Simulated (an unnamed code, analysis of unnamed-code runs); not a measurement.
## MgS(100): segregation of Cl_S

Question: does neutral Cl_S prefer the (100) surface of MgS or the inside, and by how much? The same defect is put at one site in each of several layers from the top towards the middle of one slab. Model: a cell of 72 host atoms with 1 S taken out and 1 Cl put in.

Program: the unnamed code. Level of theory: plane-wave PAW DFT, PBEsol and LDA; a slab with vacuum, neutral defects. Results are calculated unless marked as measured.

Most raw output is cut from this account.

## 1. The structure

The cell holds 72 atoms: 36 Mg, 35 S and 1 Cl. Cell: a = 11.050 Å, b = 11.050 Å, c = 21.000 Å, α = 90.0°, β = 90.0°, γ = 90.0°. It derives from MgS (space group Fm-3m), repeated 3×3×1. Vacuum lies along c. Nearest the centre at fractional (0.501, 0.500, 0.688): Cl40 at 0.00 Å, Mg36 at 2.59 Å, Mg3 at 2.61 Å, Mg11 at 2.61 Å, Mg35 at 2.61 Å, Mg27 at 2.61 Å, S64 at 3.68 Å, S48 at 3.68 Å.

Coordinates:

```xyz
72
Lattice="11.0495 0.0000 0.0000 0.0000 11.0495 0.0000 0.0000 0.0000 21.0000" Properties=species:S:1:pos:R:3
Mg    3.6950    3.6827    9.1273
Mg    1.8540    1.8375    6.7455
Mg    3.6964    3.6869   14.2380
Mg    1.8543    1.8430   11.8559
S     3.6943    3.6827    6.5349
S     1.8549    1.8420    9.2400
S     3.6955    3.6847   11.7425
S     1.8560    1.8439   14.4483
Mg    3.6953    7.3656    9.1259
Mg    1.8529    5.5212    6.7448
Mg    3.6956    7.3692   14.2381
Mg    1.8541    5.5266   11.8545
S     3.6939    7.3663    6.5345
S     1.8541    5.5256    9.2392
S     3.6956    7.3676   11.7429
S     1.8523    5.5275   14.4473
Mg    3.6955   11.0481    9.1279
Mg    1.8538    9.2066    6.7463
Mg    3.6944   11.0510   14.2376
Mg    1.8535    9.2076   11.8558
S     3.6968   11.0485    6.5354
S     1.8536    9.2079    9.2411
S     3.6948   11.0503   11.7423
S     1.8542    9.2099   14.4475
Mg    7.3789    3.6814    9.1287
Mg    5.5358    1.8395    6.7464
Mg    7.3783    3.6859   14.2384
Mg    5.5364    1.8424   11.8559
S     7.3770    3.6812    6.5358
S     5.5375    1.8414    9.2402
S     7.3779    3.6844   11.7437
S     5.5375    1.8443   14.4481
Mg    7.3789    7.3648    9.1277
Mg    5.5353    5.5226    6.7443
Mg    7.3778    7.3690   14.2377
Mg    5.5369    5.5263   11.8548
S     7.3782    7.3632    6.5343
S     5.5372    5.5247    9.2392
S     7.3786    7.3685   11.7429
Cl    5.5356    5.5278   14.4478
Mg    7.3787   11.0487    9.1280
Mg    5.5376    9.2041    6.7454
Mg    7.3789   11.0541   14.2392
Mg    5.5382    9.2106   11.8554
S     7.3789   11.0467    6.5353
S     5.5371    9.2075    9.2397
S     7.3801   11.0519   11.7438
S     5.5369    9.2111   14.4473
Mg   11.0626    3.6818    9.1265
Mg    9.2175    1.8406    6.7454
Mg   11.0623    3.6875   14.2381
Mg    9.2205    1.8440   11.8564
S    11.0614    3.6803    6.5345
S     9.2207    1.8410    9.2401
S    11.0623    3.6847   11.7423
S     9.2223    1.8450   14.4483
Mg   11.0617    7.3654    9.1268
Mg    9.2208    5.5215    6.7441
Mg   11.0616    7.3699   14.2379
Mg    9.2188    5.5254   11.8547
S    11.0611    7.3652    6.5345
S     9.2205    5.5235    9.2387
S    11.0609    7.3671   11.7430
S     9.2183    5.5267   14.4469
Mg   11.0624   11.0485    9.1286
Mg    9.2198    9.2061    6.7442
Mg   11.0629   11.0522   14.2395
Mg    9.2217    9.2096   11.8550
S    11.0619   11.0483    6.5362
S     9.2203    9.2072    9.2396
S    11.0630   11.0509   11.7441
S     9.2205    9.2111   14.4472
```

The cell's shortest repeat is 11.0 Å.

## 2. The clean slab

The slab is cut stoichiometric, symmetric and without a dipole, at the in-plane lattice of the database's bulk structure, and all its atoms relax. Miller indices refer to pymatgen's conventional standard cell, whose axes can be ordered otherwise than in the space-group symbol.

slab/input.yaml reads:

```yaml
crystal:
  lattice:
    - [3.683174, 0.0, 0.0]
    - [0.0, 3.683174, 0.0]
    - [0.0, 0.0, 21.0]
  atoms:
    - { symbol: Mg, position: [1.0, 1.0, 0.4379905] }
    - { symbol: Mg, position: [0.5, 0.5, 0.3139716] }
    - { symbol: Mg, position: [1.0, 1.0, 0.6860284] }
    - { symbol: Mg, position: [0.5, 0.5, 0.5620095] }
    - { symbol: S, position: [1.0, 1.0, 0.3139716] }
    - { symbol: S, position: [0.5, 0.5, 0.4379905] }
    - { symbol: S, position: [1.0, 1.0, 0.5620095] }
    - { symbol: S, position: [0.5, 0.5, 0.6860284] }
basis:
  ecutwfc: 420
  xc_grid: 2
hamiltonian:
  xc: pbesol
  pseudopotentials: { kind: paw, paw: { folder: soft_1 }, xc_functional: pbe }
kpoints:
  mp_grid: { grid: [6, 6, 1] }
scf:
  occupations: { method: fermi_dirac, width: 0.01 }
  max_iter: 80
relax:
  f_tol: 0.01
  max_steps: 100
  random_displacement: { amplitude: 0.03, seed: 3006 }
output:
  forces: true
  eigenvalues: true
```

The run is started by

```bash
> dft run input.yaml --threads 32 --pin off --max-ram 84787MiB --backend cuda --events-out ev --progress --plain --runs-dir out --max-vram 78GiB
```

Elapsed: 5.3 s, on 1 × NVIDIA GB200 with 32 threads of Arm Neoverse V2, shared host; peak memory 1.2 GiB; 12 s of CPU time.

The steps of the relaxation:

```csv
step,energy less that of the first step (eV),largest force component (eV/Å)
1,0.0000,0.7005
2,-0.1396,0.3367
3,-0.1485,0.1936
4,-0.1654,0.0797
5,-0.1669,0.0197
6,-0.1670,0.0009
```

The atoms that moved most (Å, from the sites as typed, ahead of the random displacement, the mean shift of all atoms taken out):

| atom | dx | dy | dz | length |
| --- | --- | --- | --- | --- |
| Mg3 | 0.000 | 0.000 | -0.160 | 0.160 |
| Mg2 | 0.000 | 0.000 | 0.160 | 0.160 |
| Mg4 | 0.000 | 0.000 | 0.061 | 0.061 |
| Mg1 | 0.000 | 0.000 | -0.061 | 0.061 |
| S7 | 0.000 | 0.000 | -0.050 | 0.050 |
| S6 | 0.000 | 0.000 | 0.050 | 0.050 |
| S5 | 0.000 | 0.000 | -0.049 | 0.049 |
| S8 | 0.000 | 0.000 | 0.048 | 0.048 |

With the common shift taken out, atoms move by up to 0.16 Å from the bulk-cut sites, and by up to 0.16 Å along the normal.

On a dense mesh the slab's energy differs by under 1 meV an atom, so the sampling is kept; the layers are compared at one sampling, where most of this error should cancel, which was not tested.

## 3. Does the supercell reconstruct?

The clean supercell is relaxed from displaced atoms, since a reconstruction that only the larger cell allows would otherwise be counted to the defect.

pristine.relax/input.yaml reads:

```yaml
crystal:
  lattice:
    - [11.049522, 0.0, 0.0]
    - [0.0, 11.049522, 0.0]
    - [0.0, 0.0, 21.0]
  atoms:
    - { symbol: Mg, position: [0.33444304, 0.33337575, 0.4346881] }
    - { symbol: Mg, position: [0.16778179, 0.16668009, 0.32117599] }
    - { symbol: Mg, position: [0.33441251, 0.33337, 0.6780124] }
    - { symbol: Mg, position: [0.16777542, 0.16669604, 0.56450427] }
[... 62 atom lines left out ...]
    - { symbol: Mg, position: [1.00107918, 1.00003667, 0.6780124] }
    - { symbol: Mg, position: [0.83444208, 0.83336271, 0.56450427] }
    - { symbol: S, position: [1.00111283, 1.00002859, 0.3112558] }
    - { symbol: S, position: [0.83445842, 0.83337488, 0.43997975] }
    - { symbol: S, position: [1.00112666, 1.00003895, 0.55920609] }
    - { symbol: S, position: [0.83441761, 0.83338875, 0.68793178] }
basis:
  ecutwfc: 420
  xc_grid: 2
hamiltonian:
  xc: pbesol
  pseudopotentials: { kind: paw, paw: { folder: soft_1 }, xc_functional: pbe }
kpoints:
  mp_grid: { grid: [2, 2, 1] }
scf:
  occupations: { method: fermi_dirac, width: 0.01 }
  max_iter: 80
output:
  forces: true
relax:
  f_tol: 0.015
  max_steps: 80
  random_displacement: { amplitude: 0.05, seed: 3015 }
```

Wall time 3.9 s (1 × NVIDIA GB200 with 32 threads); peak memory 1.5 GiB.

Atoms end at most 0.00 Å from the small cell's positions, so the small cell's structure is at least a local minimum.

## 4. The defect, layer by layer

Each layer's defect is relaxed from random displacements. Layer 1 is shown in full.

layer1_M1.relax/input.yaml reads:

```yaml
crystal:
  lattice:
    - [11.049522, 0.0, 0.0]
    - [0.0, 11.049522, 0.0]
    - [0.0, 0.0, 21.0]
  atoms:
    - { symbol: Mg, position: [0.33440159, 0.33329217, 0.43463374] }
    - { symbol: Mg, position: [0.16779355, 0.16629476, 0.32121532] }
    - { symbol: Mg, position: [0.33452921, 0.33366803, 0.67799775] }
    - { symbol: Mg, position: [0.16782086, 0.16679401, 0.56456883] }
    - { symbol: S, position: [0.33433673, 0.33329147, 0.31118779] }
    - { symbol: S, position: [0.16786925, 0.16670824, 0.43999983] }
    - { symbol: S, position: [0.33444471, 0.3334725, 0.55916684] }
    - { symbol: S, position: [0.16797504, 0.16687188, 0.68801438] }
[... 60 atom lines left out ...]
    - { symbol: S, position: [1.00111784, 0.99988609, 0.31124924] }
    - { symbol: S, position: [0.83445576, 0.83326379, 0.43998031] }
    - { symbol: S, position: [1.00122198, 1.00012772, 0.55924214] }
    - { symbol: S, position: [0.83447184, 0.83361955, 0.68795994] }
basis:
  ecutwfc: 420
  xc_grid: 2
hamiltonian:
  xc: pbesol
  pseudopotentials: { kind: paw, paw: { folder: soft_1 }, xc_functional: pbe }
kpoints:
  mp_grid: { grid: [2, 2, 1] }
magnetization:
  spin_polarized: true
  initial_magnetization: 1
  spin_locking: { lock_magnetization: hard }
scf:
  occupations: { method: fermi_dirac, width: 0.01 }
  max_iter: 100
output:
  forces: true
relax:
  f_tol: 0.03
  max_steps: 90
  random_displacement: { amplitude: 0.05, seed: 3007 }
```

Elapsed: 11 s, on 1 × NVIDIA GB200 with 32 threads; peak memory 1.8 GiB.

The steps of the relaxation:

```
step  energy less that of the first step (eV)  largest force component (eV/Å)
   1                                   0.0000                          1.0487
   2                                  -0.6444                          0.2561
   3                                  -0.8011                          0.1512
   4                                  -0.8167                          0.0572
   5                                  -0.8224                          0.0104
```

The atoms that moved most (Å, from the sites as typed, ahead of the random displacement, the mean shift of all atoms taken out):

```
atom      dx      dy      dz  length
 Mg3  -0.117  -0.120  -0.003   0.168
Mg27   0.116  -0.118  -0.005   0.166
Mg11  -0.117   0.114  -0.003   0.163
Mg35   0.117   0.114  -0.003   0.163
Mg36   0.000  -0.001  -0.151   0.151
 S48   0.000  -0.051   0.039   0.064
 S16   0.050  -0.002   0.039   0.063
 S64  -0.046  -0.002   0.039   0.060
```

Neighbours of Cl40 at the end:

```
atom  distance (Å)
Mg36         2.775
Mg27         2.779
Mg35         2.779
 Mg3         2.780
Mg11         2.780
 S64         3.635
 S32         3.635
 S16         3.635
 S48         3.635
```

All relaxations:

```
layer  depth (Å)  moment (μB)    outcome  structures computed  largest displacement from the input (Å)   time
    1       0.00            1  converged                    5                                     0.17   11 s
    2       2.71            1  converged                    5                                     0.17  9.7 s
```

The relaxation ends 11 meV an atom lower than the displaced start, with a largest force component of 0.010 eV/Å.

## 5. Energies and states

Single points on the relaxed structures give the energies, all at one sampling, and show where the defect's states lie.

layer1_M1.point.pbesol/input.yaml reads:

```yaml
crystal:
  lattice:
    - [11.049522, 0.0, 0.0]
    - [0.0, 11.049522, 0.0]
    - [0.0, 0.0, 21.0]
  atoms:
    - { symbol: Mg, position: [0.33353315, 0.33230501, 0.43300903] }
    - { symbol: Mg, position: [0.1673853, 0.16617682, 0.32032596] }
    - { symbol: Mg, position: [0.32349892, 0.32228173, 0.67758251] }
[... 7 atom lines left out ...]
    - { symbol: Mg, position: [0.3234955, 0.6767043, 0.67758503] }
[... 15 atom lines left out ...]
    - { symbol: Mg, position: [0.67788154, 0.32232888, 0.67751959] }
[... 7 atom lines left out ...]
    - { symbol: Mg, position: [0.67784588, 0.67667472, 0.67757886] }
    - { symbol: Mg, position: [0.50068568, 0.49948115, 0.55705668] }
[... 3 atom lines left out ...]
    - { symbol: Cl, position: [0.50074418, 0.49944836, 0.68917796] }
[... 31 atom lines left out ...]
    - { symbol: S, position: [0.83665855, 0.8354549, 0.68846249] }
basis:
  ecutwfc: 420
  xc_grid: 2
hamiltonian:
  xc: pbesol
  pseudopotentials: { kind: paw, paw: { folder: soft_1 }, xc_functional: pbe }
kpoints:
  mp_grid: { grid: [2, 2, 1] }
magnetization:
  spin_polarized: true
  initial_magnetization: 1
  spin_locking: { lock_magnetization: hard }
scf:
  occupations: { method: fermi_dirac, width: 0.01 }
  max_iter: 100
output:
  forces: true
  eigenvalues: true
  eigenstates: { localisation: true }
  populations: true
  write_density: true
  write_potential: true
  volumetric_format: npy
checkpoint:
  write: "../layer1_M1.point.pbesol.run"
  compress: false
  write_wavefunctions: false
  write_every: 100000
```

Elapsed: 7.3 s, on 1 × NVIDIA GB200 with 32 threads; peak memory 4.3 GiB.

From eigenstates.tsv, first k-point; energies on the run's zero. The participation number counts the atoms that a state is spread over, of 72; bands count from 0.

```
spin  band  energy (eV)  occupation  participation  largest share on  share
down   282        0.213        1.00           16.5               S37   0.11
down   283        0.214        1.00           16.1               S53   0.11
down   284        0.214        1.00           16.2               S21   0.11
down   285        0.223        1.00           17.6                S5   0.10
down   286        0.255        1.00           32.5               S53   0.06
down   287        0.255        1.00           32.4               S21   0.06
down   288        3.289        0.00           28.6               Mg3   0.06
down   289        3.530        0.00           42.9              Mg34   0.04
down   290        4.105        0.00           18.3              Mg11   0.13
down   291        4.106        0.00           24.5              Mg35   0.09
down   292        4.106        0.00           23.6              Mg27   0.11
  up   284        0.208        1.00           16.3               S21   0.11
  up   285        0.218        1.00           17.7                S5   0.10
  up   286        0.249        1.00           32.5               S53   0.06
  up   287        0.249        1.00           32.3               S21   0.06
  up   288        3.217        1.00           27.6               Mg3   0.06
  up   289        3.490        0.94           42.3              Mg34   0.04
  up   290        4.012        0.00           16.6              Mg11   0.11
  up   291        4.027        0.00           22.4              Mg35   0.09
  up   292        4.028        0.00           22.4              Mg27   0.09
  up   293        4.091        0.00           38.7              Mg67   0.09
  up   294        4.116        0.00           47.3              Mg34   0.07
```

The atoms' spheres hold 0.40 of the 1 μB, none over 0.02 μB.

Against the clean slab and S (S12 rings, Pnnm; not the stable S8 form) and Cl (Cl2 molecule):

```csv
layer,depth (Å),total moment (μB),formation energy (eV),against the deepest layer (eV)
1,0.00,1,0.95,-0.20
2,2.71,1,1.15,0.00
```

## 6. The same structures under LDA

LDA on the same structures tests whether the order of the layers belongs to the functional.

layer1_M1.point.lda/input.yaml, as its differences from layer1_M1.point.pbesol/input.yaml of step 5:

```diff
@@ -24,3 +24,3 @@
 hamiltonian:
-  xc: pbesol
+  xc: lda
   pseudopotentials: { kind: paw, paw: { folder: soft_1 }, xc_functional: pbe }
@@ -40,7 +40,4 @@
   populations: true
-  write_density: true
-  write_potential: true
-  volumetric_format: npy
 checkpoint:
-  write: "../layer1_M1.point.pbesol.run"
+  write: "../layer1_M1.point.lda.run"
   compress: false
```

It took 6.5 s on 1 × NVIDIA GB200 with 32 threads; peak memory 4.2 GiB.

Against the clean slab and S (S12 rings, Pnnm; not the stable S8 form) and Cl (Cl2 molecule):

| layer | depth (Å) | total moment (μB) | formation energy (eV) | against the deepest layer (eV) |
| --- | --- | --- | --- | --- |
| 1 | 0.00 | 1 | 0.64 | -0.17 |
| 2 | 2.71 | 1 | 0.81 | 0.00 |

The highest layer obtained now stands −0.17 eV from the deepest, against −0.20 eV before.

## 7. Summary of results

| Property | Result |
| --- | --- |
| highest less deepest of the layers obtained (PBEsol) | -0.20 eV |
| layer of the lowest energy (PBEsol) | 1 |
| highest less deepest of the layers obtained (LDA) | -0.17 eV |
| layer of the lowest energy (LDA) | 1 |

**Reading.** Under PBEsol Cl_S is 0.20 eV lower in layer 1 than in layer 2, 2.7 Å down, so it segregates to the surface. At 600 K the Boltzmann factor between the best layer and the deepest is about 44 a site, entropy of vibration left out. The functionals give the same layer as lowest. In layer 1 the held moment leaves filled levels above empty ones of the other spin, so that state is a constrained one and its energy an upper bound. The clean slab's gap at this sampling is 2.87 eV. Limits: neutral states alone; one site a layer, which need not be the same crystallographic site in every layer, at most four layers; one defect on one side of the slab, 11.0 Å from its images and with no dipole correction; the deepest layer of so thin a slab is not yet bulk, and the thickness was not varied; the in-plane lattice is the database's, not relaxed here; no adsorbates, no temperature.

[Logs are printed without paths, hosts, clocks, repeated set-up lines and the standing remarks that a program may print on its own settings, such as how far it seeks lower states.]

[Hosts, paths, dates, database ids (printed as entryN), source tags and the programs' standing remarks are cut or masked in the printed files.]

[Maps of the electrostatic potential energy from the unnamed code leave out the sawtooth potential of an applied field or a dipole correction, so their vacuum need not be flat.]
